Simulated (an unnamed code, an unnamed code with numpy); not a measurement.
# MgI2: band edges against volume, part 4 of 4

How does the volume move the gap of MgI2?

unnamed code; DFT LDA, scalar-relativistic, plane waves, PAW.

So far, gap (eV): step 5 (effective masses, V/V0 1.06) 3.48; step 8 (V/V0 1.03) 3.46; step 11 (V/V0 0.97) 3.38; step 14 (V/V0 0.94) 3.29.

The database entry behind the starting cell has ideal inner coordinates that were not refined, so it need not match the best structure at ambient conditions.

## (16) Band mesh and path, band mesh 12×12×6, V/V0 0.9

File input.yaml:

```yaml
crystal:
  lattice:
    - [4.0359093808, 0.0, 0.0]
    - [-2.0179546904, 3.4952000512, 0.0]
    - [0.0, 0.0, 6.5155157118]
  atoms:
    - { symbol: Mg, position: [0.0, 0.0, 0.0] }
    - { symbol: I, position: [0.3333333333, 0.6666666667, 0.2542548001] }
    - { symbol: I, position: [0.6666666667, 0.3333333333, 0.7457451999] }
kpoints:
  mp_grid: { grid: [6, 6, 4] }
  band_path:
    path:
      - [[0.0, 0.0, 0.0], [0.5, 0.0, 0.0], [0.33333333, 0.33333333, 0.0], [0.0, 0.0, 0.0], [0.0, 0.0, 0.5], [0.5, 0.0, 0.5], [0.33333333, 0.33333333, 0.5], [0.0, 0.0, 0.5]]
      - [[0.5, 0.0, 0.5], [0.5, 0.0, 0.0]]
      - [[0.33333333, 0.33333333, 0.5], [0.33333333, 0.33333333, 0.0]]
    npoints: 8
hamiltonian:
  xc: lda
scf:
  occupations: { method: gaussian, width: 0.01 }
  n_extra_bands: 9
output:
  eigenvalues: true
  boltztrap: { nscf_kmesh: [12, 12, 6] }
checkpoint:
  read: start.run
  write: ck
  compress: false
  write_wavefunctions: false
  write_every: 100000
```

Launch:

```bash
> dft run input.yaml --threads 4 --pin off --max-ram 8192MiB --backend cpu --events-out ev --progress --plain --runs-dir out
```

Numbers of over 12 decimals in the logs are rounded to 6 here.

Log:

```text
[...]
Crystal: 3 atoms, lattice volume = 91.910 Å³
Basis set: ecut = 420 eV, 1785 PW (Γ)
Bands: 31, of which v1, the nominal top of the filled ones, is band 22 counted from 1 (21 counted from 0)
Symmetry: 12 space group operations
[...]
k-points: 24 of 144
[...]
--- Band table (eV; the first three rows and the last of 24) ---
  k-point 0: bands = [... 18 lower, 5.5196, 6.0124, 6.0124, 6.1882, 9.7974, 10.6788, 12.8170, 12.8170, ... 5 higher]
  k-point 1: bands = [... 18 lower, 5.5855, 5.5855, 5.9432, 5.9432, 10.4285, 10.7793, 12.6563, 12.6563, ... 5 higher]
  k-point 2: bands = [... 18 lower, 5.7070, 5.7070, 5.8182, 5.8182, 10.8574, 10.9263, 12.5332, 12.5332, ... 5 higher]
  k-point 23: bands = [... 18 lower, 2.7788, 3.3592, 5.4871, 5.4871, 11.0306, 11.5199, 11.5199, 13.0424, ... 5 higher]
[key lines of the parts left out:]
SCF converged after 3 iterations
Free energy (F): -16616.524036 eV
Fermi energy:    7.813294 eV
```

Wall time 3.4 s (4 threads of Arm Neoverse V2, shared host); peak memory 0.46 GiB.

Electronic bands along the path, in eV, zero at the Fermi level of the run; v1 is the highest filled band, c1 the lowest empty one:

| point | v4 | v3 | v2 | v1 | c1 | c2 | c3 | c4 |
| --- | --- | --- | --- | --- | --- | --- | --- | --- |
| Γ | -2.29 | -1.80 | -1.80 | -1.62 | 1.98 | 2.87 | 5.00 | 5.00 |
| halfway | -3.56 | -2.93 | -2.02 | -1.98 | 2.72 | 3.67 | 4.36 | 5.36 |
| M | -4.12 | -3.37 | -2.98 | -2.24 | 1.79 | 3.37 | 3.42 | 5.00 |
| halfway | -3.96 | -3.96 | -3.06 | -2.97 | 2.06 | 3.84 | 4.60 | 5.35 |
| K | -4.41 | -3.90 | -3.42 | -3.42 | 1.77 | 5.75 | 5.75 | 5.90 |
| halfway | -4.20 | -2.93 | -2.50 | -2.12 | 3.00 | 4.43 | 4.69 | 4.81 |
| Γ | -2.29 | -1.80 | -1.80 | -1.62 | 1.98 | 2.87 | 5.00 | 5.00 |
| halfway | -2.23 | -2.23 | -1.87 | -1.87 | 2.62 | 2.97 | 4.84 | 4.84 |
| A | -2.11 | -2.11 | -2.00 | -2.00 | 3.04 | 3.11 | 4.72 | 4.72 |
| halfway | -3.00 | -2.98 | -2.65 | -2.35 | 2.49 | 3.73 | 4.73 | 5.28 |
| L | -3.05 | -2.97 | -2.76 | -2.69 | 1.69 | 3.12 | 3.69 | 4.02 |
| halfway | -4.05 | -3.73 | -2.45 | -2.42 | 2.44 | 3.49 | 4.16 | 4.95 |
| H | -5.03 | -4.45 | -2.33 | -2.33 | 3.22 | 3.71 | 3.71 | 5.23 |
| halfway | -3.38 | -3.11 | -2.61 | -2.58 | 2.87 | 4.03 | 4.88 | 5.19 |
| A | -2.11 | -2.11 | -2.00 | -2.00 | 3.04 | 3.11 | 4.72 | 4.72 |
| jump to L | -3.05 | -2.97 | -2.76 | -2.69 | 1.69 | 3.12 | 3.69 | 4.02 |
| halfway | -3.67 | -3.25 | -2.67 | -2.42 | 1.62 | 2.91 | 4.29 | 4.83 |
| M | -4.12 | -3.37 | -2.98 | -2.24 | 1.79 | 3.37 | 3.42 | 5.00 |
| jump to H | -5.03 | -4.45 | -2.33 | -2.33 | 3.22 | 3.71 | 3.71 | 5.23 |
| halfway | -4.80 | -4.15 | -2.82 | -2.82 | 2.35 | 4.52 | 4.52 | 5.86 |
| K | -4.41 | -3.90 | -3.42 | -3.42 | 1.77 | 5.75 | 5.75 | 5.90 |

The path shows an indirect gap of 3.23 eV (valence top at Γ, conduction bottom between L and M). The least direct gap is 3.61 eV.

## (17) Effective masses, V/V0 0.9

input.yaml, the sections that differ from step 16:

```yaml
kpoints:
  mp_grid: { grid: [6, 6, 4] }
output:
  eigenvalues: true
  eigenstates:
    kpoints:
      - [0.0, 0.454933369, 0.317579831]
      - [0.005138679, 0.452364029, 0.317579831]
      - [0.0, 0.459383596, 0.317579831]
      - [0.0, 0.454933369, 0.325875643]
      - [0.003633595, 0.456263357, 0.317579831]
      - [0.003633595, 0.449969786, 0.317579831]
      - [0.003633595, 0.453116571, 0.323445856]
      - [0.003633595, 0.453116571, 0.311713805]
      [... 204 more points cut here ...]
# crystal, hamiltonian, scf, checkpoint: as in step 16
```

Log:

```text
[...]
Crystal: 3 atoms, lattice volume = 91.910 Å³
Basis set: ecut = 420 eV, 1785 PW (Γ)
Bands: 31, of which v1, the nominal top of the filled ones, is band 22 counted from 1 (21 counted from 0)
Symmetry: 12 space group operations
[...]
k-points: 24 of 144
[...]
--- Band table (eV; the first three rows and the last of 24) ---
  k-point 0: bands = [... 18 lower, 5.5196, 6.0124, 6.0124, 6.1882, 9.7974, 10.6788, 12.8170, 12.8170, ... 5 higher]
  k-point 1: bands = [... 18 lower, 5.5855, 5.5855, 5.9432, 5.9432, 10.4285, 10.7793, 12.6563, 12.6563, ... 5 higher]
  k-point 2: bands = [... 18 lower, 5.7070, 5.7070, 5.8182, 5.8182, 10.8574, 10.9263, 12.5332, 12.5332, ... 5 higher]
  k-point 23: bands = [... 18 lower, 2.7788, 3.3592, 5.4871, 5.4871, 11.0306, 11.5199, 11.5199, 13.0424, ... 5 higher]
[key lines of the parts left out:]
SCF converged after 3 iterations
Free energy (F): -16616.524036 eV
Fermi energy:    7.813294 eV
```

Run time: 4.6 s. Hardware: 4 threads; peak memory 0.58 GiB.

Principal masses from central differences at 0.008 and 0.03 1/Å; none where several bands meet, where no mass tensor could be fitted or where the gap at the point is too small for a parabola. Band extrema:

| band | point | k1 | k2 | k3 | valleys in the zone | degeneracy | E - E_VBM (eV) | direct gap there (eV) | m1 (m_e) | m2 (m_e) | m3 (m_e) | DOS mass of one valley (m_e) | conductivity mass (m_e) | non-parabolicity (1/eV) |
| --- | --- | --- | --- | --- | --- | --- | --- | --- | --- | --- | --- | --- | --- | --- |
| conduction | (0,0.45,0.32) | 0 | 0.4549 | 0.3176 | 6 | 1 | 3.188 | 4.065 | 0.245 | 0.499 | 0.635 | 0.427 | 0.391 | - |
| conduction | K | 0.3333 | 0.3333 | 0 | 2 | 1 | 3.4 | 5.197 | 0.345 | 0.596 | 0.597 | 0.497 | 0.48 | - |
| conduction | Γ | 0 | 0 | 0 | 1 | 1 | 3.609 | 3.609 | 0.196 | 0.196 | 0.235 | 0.209 | 0.208 | - |
| valence | Γ | 0 | 0 | 0 | 1 | 1 | 0 | 3.609 | 0.185 | 2.35 | 2.35 | 1.01 | 0.48 | - |

At V/V0 = 0.9 the gap is 3.19 eV, from Γ to k = (0, 0.45, 0.32), against 3.29 eV (Γ to k = (0, 0.46, 0.32)) at 0.94.

## (18) Another volume, V/V0 0.85

The next volume of the series.

The cell differs from the one that the last finished run ended in (a 4.036 → 3.922 Å, b 4.036 → 3.922 Å; other edges change by under 0.2 %).

File input.yaml:

```yaml
crystal:
  lattice:
    - [3.9216904081, 0.0, 0.0]
    - [-1.960845204, 3.3962835192, 0.0]
    - [0.0, 0.0, 6.5172054718]
  atoms:
    - { symbol: Mg, position: [0.0, 0.0, 0.0] }
    - { symbol: I, position: [0.3333333333, 0.6666666667, 0.2388216771] }
    - { symbol: I, position: [0.6666666667, 0.3333333333, 0.7611783229] }
kpoints:
  mp_grid: { grid: [6, 6, 4] }
hamiltonian:
  xc: lda
scf:
  occupations: { method: gaussian, width: 0.02 }
output:
  forces: true
  stress: true
  eigenvalues: true
relax:
  adjacent_minimum: "off"
  f_tol: 0.001
  max_steps: 60
  cell: { stress_tol: 0.02, fix: [volume] }
```

Log:

```text
[...]
Crystal: 3 atoms, lattice volume = 86.804 Å³
Basis set: ecut = 420 eV, 1713 PW (Γ)
Bands: 27, of which v1, the nominal top of the filled ones, is band 22 counted from 1 (21 counted from 0)
Symmetry: 12 space group operations
[...]
k-points: 24 of 144
[...]
--- Relaxed structure (4 steps of the walk, 4 accepted, 1 SCFs on fresh bases) ---
[...]
cell:  # Å, volume = 86.8038 Å³
    - [3.972454, -2.924125148832627e-11, 0]
    - [-1.986227, 3.440246, 0]
    - [0, 0, 6.351703]
  atoms:
    - { symbol: Mg, position: [0, 0, 0.0] }
    - { symbol: I, position: [0.333333, 0.666667, 0.260710] }
    - { symbol: I, position: [0.666667, 0.333333, 0.739290] }
[key lines of the parts left out:]
SCF converged after 6 iterations
Free energy (F): -16616.463415 eV
Fermi energy:    8.649886 eV
P = ⅓ Tr σ = 2.9012 GPa (29.012 kbar)
```

The job ended after 3.6 s (4 threads; peak memory 0.46 GiB).

The relaxation ends with a largest force component of 1.1e-4 eV/Å.

## (19) Band mesh and path, band mesh 12×12×8, V/V0 0.85

File input.yaml:

```yaml
crystal:
  lattice:
    - [3.9724544628, 0.0, 0.0]
    - [-1.9862272314, 3.4402464802, 0.0]
    - [0.0, 0.0, 6.3517028211]
  atoms:
    - { symbol: Mg, position: [0.0, 0.0, 0.0] }
    - { symbol: I, position: [0.3333333333, 0.6666666667, 0.2607100504] }
    - { symbol: I, position: [0.6666666667, 0.3333333333, 0.7392899496] }
kpoints:
  mp_grid: { grid: [6, 6, 4] }
  band_path:
    path:
      - [[0.0, 0.0, 0.0], [0.5, 0.0, 0.0], [0.33333333, 0.33333333, 0.0], [0.0, 0.0, 0.0], [0.0, 0.0, 0.5], [0.5, 0.0, 0.5], [0.33333333, 0.33333333, 0.5], [0.0, 0.0, 0.5]]
      - [[0.5, 0.0, 0.5], [0.5, 0.0, 0.0]]
      - [[0.33333333, 0.33333333, 0.5], [0.33333333, 0.33333333, 0.0]]
    npoints: 8
hamiltonian:
  xc: lda
scf:
  occupations: { method: gaussian, width: 0.01 }
  n_extra_bands: 9
output:
  eigenvalues: true
  boltztrap: { nscf_kmesh: [12, 12, 8] }
checkpoint:
  read: start.run
  write: ck
  compress: false
  write_wavefunctions: false
  write_every: 100000
```

Log:

```text
[...]
Crystal: 3 atoms, lattice volume = 86.804 Å³
Basis set: ecut = 420 eV, 1725 PW (Γ)
Bands: 31, of which v1, the nominal top of the filled ones, is band 22 counted from 1 (21 counted from 0)
Symmetry: 12 space group operations
[...]
k-points: 24 of 144
[...]
--- Band table (eV; the first three rows and the last of 24) ---
  k-point 0: bands = [... 18 lower, 6.2714, 6.8401, 6.8401, 7.0639, 10.7935, 11.4873, 13.6994, 13.6994, ... 5 higher]
  k-point 1: bands = [... 18 lower, 6.3512, 6.3512, 6.7557, 6.7557, 11.4315, 11.6405, 13.4976, 13.4976, ... 5 higher]
  k-point 2: bands = [... 18 lower, 6.5245, 6.5245, 6.5776, 6.5776, 11.7343, 11.9298, 13.3534, 13.3534, ... 5 higher]
  k-point 23: bands = [... 18 lower, 3.2918, 3.8737, 6.2836, 6.2836, 11.9755, 12.2155, 12.2155, 13.7387, ... 5 higher]
[key lines of the parts left out:]
SCF converged after 3 iterations
Free energy (F): -16616.463415 eV
Fermi energy:    8.649919 eV
```

Elapsed: 3.8 s, on 4 threads; peak memory 0.48 GiB; 14 s of CPU time.

## (20) Curvature at the band edges, V/V0 0.85

input.yaml, the sections that differ from step 19:

```yaml
kpoints:
  mp_grid: { grid: [6, 6, 4] }
output:
  eigenvalues: true
  eigenstates:
    kpoints:
      - [0.0, 0.447703699, 0.319493499]
      - [0.005057886, 0.445174756, 0.319493499]
      - [0.0, 0.452083956, 0.319493499]
      - [0.0, 0.447703699, 0.327580739]
      - [0.003576466, 0.449012776, 0.319493499]
      - [0.003576466, 0.442818156, 0.319493499]
      - [0.003576466, 0.445915466, 0.325212041]
      - [0.003576466, 0.445915466, 0.313774958]
      [... 204 more points cut here ...]
# crystal, hamiltonian, scf, checkpoint: as in step 19
```

Log:

```text
[...]
Crystal: 3 atoms, lattice volume = 86.804 Å³
Basis set: ecut = 420 eV, 1725 PW (Γ)
Bands: 31, of which v1, the nominal top of the filled ones, is band 22 counted from 1 (21 counted from 0)
Symmetry: 12 space group operations
[...]
k-points: 24 of 144
[...]
--- Band table (eV; the first three rows and the last of 24) ---
  k-point 0: bands = [... 18 lower, 6.2714, 6.8401, 6.8401, 7.0639, 10.7935, 11.4873, 13.6994, 13.6994, ... 5 higher]
  k-point 1: bands = [... 18 lower, 6.3512, 6.3512, 6.7557, 6.7557, 11.4315, 11.6405, 13.4976, 13.4976, ... 5 higher]
  k-point 2: bands = [... 18 lower, 6.5245, 6.5245, 6.5776, 6.5776, 11.7343, 11.9298, 13.3534, 13.3534, ... 5 higher]
  k-point 23: bands = [... 18 lower, 3.2918, 3.8737, 6.2836, 6.2836, 11.9755, 12.2155, 12.2155, 13.7387, ... 5 higher]
[key lines of the parts left out:]
SCF converged after 3 iterations
Free energy (F): -16616.463415 eV
Fermi energy:    8.649919 eV
```

Elapsed: 4.5 s, on 4 threads; peak memory 0.57 GiB; 17 s of CPU time.

Principal masses from central differences at 0.008 and 0.03 1/Å; none where several bands meet, where no mass tensor could be fitted or where the gap at the point is too small for a parabola. Band extrema:

| band | point | k1 | k2 | k3 | valleys in the zone | degeneracy | E - E_VBM (eV) | direct gap there (eV) | m1 (m_e) | m2 (m_e) | m3 (m_e) | DOS mass of one valley (m_e) | conductivity mass (m_e) | non-parabolicity (1/eV) |
| --- | --- | --- | --- | --- | --- | --- | --- | --- | --- | --- | --- | --- | --- | --- |
| conduction | (0,0.45,0.32) | 0 | 0.4477 | 0.3195 | 6 | 1 | 3.093 | 4.115 | 0.237 | 0.396 | 0.629 | 0.389 | 0.36 | - |
| conduction | K | 0.3333 | 0.3333 | 0 | 2 | 1 | 3.172 | 5.287 | 0.315 | 0.528 | 0.528 | 0.444 | 0.431 | - |
| conduction | Γ | 0 | 0 | 0 | 1 | 1 | 3.73 | 3.73 | 0.192 | 0.192 | 0.229 | 0.204 | 0.203 | - |
| valence | Γ | 0 | 0 | 0 | 1 | 1 | 0 | 3.73 | 0.172 | 2.28 | 2.28 | 0.965 | 0.449 | - |

At V/V0 = 0.85 the gap is 3.09 eV, from Γ to k = (0, 0.45, 0.32), against 3.19 eV (Γ to k = (0, 0.45, 0.32)) at 0.9.

## (21) The series

This step: DFT LDA, scalar-relativistic, plane waves, PAW (unnamed code with numpy post-processing).

Series, by row:

| V/V0 | pressure (GPa) | gap (eV) | VBM | CBM | electron conductivity mass (m_e) | hole conductivity mass (m_e) |
| --- | --- | --- | --- | --- | --- | --- |
| 1.03 | -0.82 | 3.459 | Γ | general | 0.494 | 2.15 |
| 1.06 | -0.8 | 3.475 | Γ | general | 0.515 | 2.13 |
| 0.97 | -0.42 | 3.38 | Γ | general | 0.445 | 0.586 |
| 0.94 | 0.06 | 3.288 | Γ | general | 0.422 | 0.526 |
| 0.9 | 1.03 | 3.188 | Γ | general | 0.391 | 0.48 |
| 0.85 | 2.9 | 3.093 | Γ | general | 0.36 | 0.449 |

The gap by pressure:

| pressure (GPa) | gap (eV) |
| --- | --- |
| -0.82 | 3.46 |
| -0.80 | 3.48 |
| -0.42 | 3.38 |
| 0.06 | 3.29 |
| 1.03 | 3.19 |
| 2.90 | 3.09 |

## (22) Outcome

```
V/V0, first and last                             : 1.03 and 0.85
pressure (GPa), first and last                   : -0.82 and 2.9
gap (eV), first and last                         : 3.459 and 3.093
electron conductivity mass (m_e), first and last : 0.494 and 0.36
hole conductivity mass (m_e), first and last     : 2.15 and 0.449
```

What this shows: A parabola through the 4 points from -0.8 to 0.1 GPa with the conduction minimum at a point off the standard path gives a gap of 3.30 eV and a slope of -182 meV/GPa at zero pressure. A real crystal may change phase within this range. Semilocal functionals usually give gaps that are too small, and light masses that are too light along with them. Spin–orbit coupling is left out, which can shift and split bands of the heavier elements. If the crystal is layered, the relaxed spacing and all that follows from it lack the dispersion forces that bind the layers.

[Launcher and loader lines and one remark on files are left out of these logs.]

[Logs are printed without paths, hosts, clocks, repeated set-up lines and the standing remarks that a program may print on its own settings, such as how far it seeks lower states.]

[Hosts, paths, dates, database ids (printed as entryN), source tags and the programs' standing remarks are cut or masked in the printed files.]
